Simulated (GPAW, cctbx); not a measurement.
# CoSi: deformation density and structure factors from DFT

Aim: compute the bonding part of the density of CoSi, find which reflections carry it, and see how it biases an ordinary refinement.

**Measured cell.** a = 4.445 Å at 300 K, by powder XRD, Rietveld refinement (“Experimental and computational approaches to study the high temperature thermoelectric properties of novel topological semimetal CoSi”, 2021, arxiv:2111.02189).

The start was typed in with rough parameters and relaxed. All numbers below are calculated, apart from the measured values cited.

**1. Find the equilibrium geometry**

The density hangs on the geometry, so cell and atoms are relaxed first, with the symmetry held. The cutoff is set higher than for the density because stress converges slowly with plane waves.

Settings: GPAW 26.7.0, PBE, 570 eV, 5×5×5 k-points, Fermi–Dirac width 0.1 eV, spin-polarised, BFGS to 0.03 eV/Å.

```text
cell
1.0
     4.440000000    0.000000000    0.000000000
     0.000000000    4.440000000    0.000000000
     0.000000000    0.000000000    4.440000000
Co Si
4 4
Direct
0.143000000 0.143000000 0.143000000
0.357000000 0.857000000 0.643000000
0.857000000 0.643000000 0.357000000
0.643000000 0.357000000 0.857000000
0.843000000 0.843000000 0.843000000
0.657000000 0.157000000 0.343000000
0.157000000 0.343000000 0.657000000
0.343000000 0.657000000 0.157000000
```

```console
$ OMP_NUM_THREADS=1 mpirun -n 8 gpaw python run.py > gpaw.log
```

```text
BFGS:    0      -59.416330        0.122007
BFGS:    1      -59.417212        0.107773
BFGS:    2      -59.418508        0.028488
cell  4.4367 4.4367 4.4367  90.00 90.00 90.00
volume 87.331 A^3, largest force 0.008 eV/A, largest stress 0.42 GPa
```

After 2 steps the volume has changed by -0.2 % and the energy by -0.002 eV; the largest stress left is 0.42 GPa. It took 2.8 min on 8 cores of Arm Neoverse N1 (shared host), peak memory 1.8 GiB.

Relaxed structure: P2_13 (no. 198), a = 4.4367 Å, b = 4.4367 Å, c = 4.4367 Å, α = 90.00°, β = 90.00°, γ = 90.00°.

| atom | mult. | x | y | z |
| --- | --- | --- | --- | --- |
| Co1 | 4 | 0.1451 | 0.1451 | 0.1451 |
| Si1 | 4 | 0.8431 | 0.8431 | 0.8431 |

The relaxed a is -0.2 % from the measured value; the calculation has no thermal expansion or zero-point motion.

**2. The all-electron density**

X-rays see the whole electron density, so the PAW density is rebuilt with its core regions. Subtracting spherical free atoms from the same code cancels the cores and leaves the deformation density Δρ, the part due to bonding.

Settings: PBE, 450 eV, 5×5×5 k-points, Fermi–Dirac width 0.1 eV, spin-polarised; primitive cell of 8 atoms.

```console
$ OMP_NUM_THREADS=1 mpirun -n 8 gpaw python run.py > gpaw.log
```

```text
|iter:   1|       0s |  -57.034336 | +0.71 |       |  +8.0162|
|iter:   2|       2s |  -57.176044 | -1.04 | -0.73 |  +7.7295|
|iter:   3|       4s |  -57.753978 | -2.07 | -0.79 |  +5.9388|
...
|iter:  10|      18s |  -58.689658c| -5.67 | -3.50 |  +0.0000|
|iter:  11|      20s |  -58.689663c| -6.60 | -4.09c|  +0.0006|
|iter:  12|      22s |  -58.689662c| -7.55c| -4.25c|  +0.0006|
```

```text
grid (48, 48, 48)  electrons 164.000  moved by bonding 1.292 e
deformation density beyond 0.5 A of the nuclei: max 0.138, min -0.119 e/A^3
atom        x       y       z   Voronoi charge  moment
Co1    0.1451  0.1451  0.1451     -0.158       0.00
Co2    0.3549  0.8549  0.6451     -0.158       0.00
Co3    0.8549  0.6451  0.3549     -0.158       0.00
Co4    0.6451  0.3549  0.8549     -0.158       0.00
Si5    0.8431  0.8431  0.8431      0.158       0.00
Si6    0.6569  0.1569  0.3431      0.158       0.00
Si7    0.1569  0.3431  0.6569      0.158       0.00
Si8    0.3431  0.6569  0.1569      0.158       0.00
mean inner potential of superposed free atoms 27.019 V
total magnetic moment 0.001 muB
```

Deformation density in a plane through the shortest contact of the Co atom at the origin, in 0.01 e/Å³ (clipped at ±99); x from -1.6 to 3.9 Å, y from 2.4 down to -2.4 Å:

```text
  2   3   3   2  -2  -6   .   .  -8  -3   0   0   1   1   1   0
 -1   1   2   1  -3  -7   .   . -12  -7  -3  -3  -3   0   3   3
 -4  -1   1   2   0  -3  -4  -7  -7  -5  -4  -4  -2   2   4   3
 -6  -1   3   3   3   5   3   1   0  -2  -5  -5  -1   3   3   1
 -5   2   3   3   4   7   4   2   1  -4 -10  -9  -3   3   2  -1
 -2   2   4   2   .   6   2   3   2  -6  -8   .  -6   1   2   0
 -2   1   3   9   .   .   7   5   2  -6   .   .  -6  -1   2   0
 -2   2   3   3   .   3   0   2   2  -4  -6   .  -4   1   2  -1
 -1   2   2   0  -2  -3  -1   1   3   1  -2  -2   1   4   2  -2
  0   3   3   0  -2  -2   0   0   2   4   4   3   3   3   2   1
  4   4   2   0  -1  -1  -2  -3  -2   4   3   1   2   1   2   8
  4   5   2  -1  -1  -1  -2   5   .   .  -2   0   2   1   2   1
  1   3   4   2   1   1   1  -2   .   .   3   2   2   2   2   2
```

Atoms in or within 0.15 Å of the plane: Co (0.0, 0.0), Co (1.5, -2.3), Si (2.3, 0.0), Si (0.7, 2.2) Å. Dots mark points within about 0.45 Å of a nucleus; large values next to them are atomic features.

Co gains most (-0.16 e) and Si loses most (+0.16 e), which isn't the order of electronegativity: valence and coordination count too, and Voronoi cells cut space at the midplane whatever the atoms' sizes. Such charges fall far short of formal ones, since overlapping free atoms already put density on their neighbours. Along the shortest contact from the Co atom at the map's origin, Co–Si at 2.32 Å, Δρ is +0.04 e/Å³ at the midpoint; the highest value on the line, +0.11, lies at the edge of the range, 0.5 Å from Co, and is an atomic rather than a bond feature: little piles up between the atoms. At the midpoints of other shortest contacts it is 0.00 (Co–Co, 2.73 Å) and -0.01 (Si–Si, 2.75 Å) e/Å³. Point values carry grid noise of about 0.01 e/Å³. The moments given at the start die out. The run needed 12 iterations, 37 s.

**3. Structure factors**

The Fourier components of Δρ, added to those of the free atoms, give the static X-ray structure factors; the Mott–Bethe relation turns them into the Fourier components V of the potential that fast electrons feel.

```text
static structure factors of the conventional cell: F in electrons, V (Mott-Bethe) in volts
   h  k  l      d  |F| table  |F| free   |F| DFT   change   |V| free  |V| DFT  change %
   0  1  1  3.1372    24.267    24.165    24.591    0.426     1.214    0.994    -18.1
   1  1  1  2.5615    32.508    32.346    32.666    0.321     2.877    2.790     -3.0
   0  2  0  2.2184    34.611    34.521    34.611    0.089     3.699    3.675     -0.6
   0  1  2  1.9842    27.849    27.569    27.670    0.100     1.660    1.639     -1.2
   0  2  1  1.9842    86.219    85.875    85.728   -0.146     8.219    8.249      0.4
   1  2  1  1.8113    49.198    48.982    48.667   -0.315     4.383    4.438      1.2
   0  2  2  1.5686     9.163     9.135     9.187    0.052     0.793    0.787     -0.8
   1  2  2  1.4789    22.281    22.205    22.038   -0.166     1.787    1.807      1.1
   0  1  3  1.4030    21.271    21.153    21.156    0.003     1.171    1.171     -0.0
   0  3  1  1.4030    12.390    12.339    12.333   -0.006     0.848    0.848      0.1
   1  3  1  1.3377    32.317    32.221    32.219   -0.002     2.369    2.369      0.0
   2  2  2  1.2808    31.671    31.593    31.521   -0.072     1.982    1.988      0.3
   0  2  3  1.2305    27.047    26.987    26.930   -0.057     1.891    1.896      0.2
   0  3  2  1.2305    25.780    25.746    25.653   -0.094     1.558    1.566      0.5
```

The largest X-ray change is +0.43 e on 011, 1.8 % of |F|. For electrons V goes as (Z − F)/g², so a change of F counts against Z − F, which is small at low angle and wherever the atoms' terms cancel: |V| of 011 moves by -18.1 % (1.21 to 0.99 V) against +1.8 % in |F|. The last three rows change by 0.09 e or less, against 0.43 e at the top: the effect is concentrated at low angle. The tabulated Hartree–Fock atoms differ from the free DFT atoms by up to 0.34 e, so the choice of reference atom matters too.

**4. The functional ladder**

The same geometry is run with other functionals, to see whether the bonding signal is larger than the spread between approximations. Free atoms are LDA for LDA and PBE otherwise; meta-GGAs and hybrids keep PBE cores. Any other changed setting is in the row's label.

```
                 run  ΔF 011 (e)  ΔF 111 (e)  ΔF 121 (e)  q(Co) (e)  moved (e)     time
                 PBE      +0.426      +0.321      -0.315     -0.158      1.292     37 s
                 LDA      +0.438      +0.334      -0.308     -0.163      1.283     64 s
                RPBE      +0.431      +0.324      -0.316     -0.158      1.321     65 s
              r2SCAN      +0.472      +0.352      -0.333     -0.173      1.406  2.9 min
          PBE 300 eV      +0.419      +0.313      -0.321     -0.157      1.293     44 s
          PBE 650 eV      +0.429      +0.323      -0.312     -0.159      1.296  2.1 min
           PBE 2×2×2      +0.414      +0.301      -0.319     -0.153      1.329     29 s
PBE 150 eV (unsound)      +0.262      +0.049      -0.862     -0.338      4.322     23 s
```

At the base's settings ΔF(011) spans +0.426 to +0.472 e, a spread of 11 % of the PBE value; over the three listed reflections the spread is at most 11 %, so sign and size hold across the functionals. The run marked unsound (cutoff far too low) misses ΔF(011) by 0.164 e. Times are from shared hosts.

**5. What a spherical-atom refinement makes of it**

Routine crystallography fits spherical atoms. To see the bias, intensities are simulated from tabulated atoms plus the DFT change ΔF, so that bonding alone can misfit (2920 reflections of the full sphere, merged to the counts below, to 0.5 Å, 0.5 % proportional noise plus counting noise, assumed isotropic U as listed, Δρ smeared by the mean U) and refined with cctbx over different ranges.

```csv
range,data,R1,GooF,U Co1 (true 0.0086),U Si1 (true 0.0106),largest shift (Å),"Δρ max, min (e/Å³)"
all data,252,0.0042,1.37,0.0086,0.0106,0.0003,"0.13, -0.13"
"low resolution, d > 0.84",55,0.0039,2.36,0.0086,0.0106,0.0002,"0.12, -0.11"
"high order, d < 0.75",178,0.0044,0.94,0.0086,0.0106,0.0002,"0.10, -0.08"
"occupancies free, d > 0.7",91,0.0035,1.64,0.0087,0.0101,0.0005,"0.09, -0.09"
```

With all data GooF is 1.37, so the misfit of spherical atoms stands above the noise; the top residual peak lies 1.03 Å from Co and 1.29 Å from Si, between them. No U is off by more than 3 s.u. at low resolution. With Co1 held at 1 and the scale free, the other occupancies refine to Si1 0.987(0.002), on sites that are all full: they absorb part of the misfit, and only ratios to the fixed site mean anything.

**6. Answer**

Bonding moves 1.29 e in the primitive cell of CoSi and changes the structure factors of the conventional cell in the table above by at most 0.43 e (011, 1.8 %). The shortest bond, Co–Si, has Δρ = +0.04 e/Å³ at its midpoint. At the base's settings ΔF(011) spans +0.426 to +0.472 e, a spread of 11 % of the PBE value; over the three listed reflections the spread is at most 11 %, so sign and size hold across the functionals. With all data GooF is 1.37, so the misfit of spherical atoms stands above the noise. Limits: static density, frozen cores, no spin–orbit coupling.

[Outputs are excerpts: Python notices, other lines and further rows are left out; steps that failed or that the build refused (PBEsol, TPSS) are not shown.]

[Logs are printed without paths, hosts, clocks, repeated set-up lines and the standing remarks that a program may print on its own settings, such as how far it seeks lower states.]
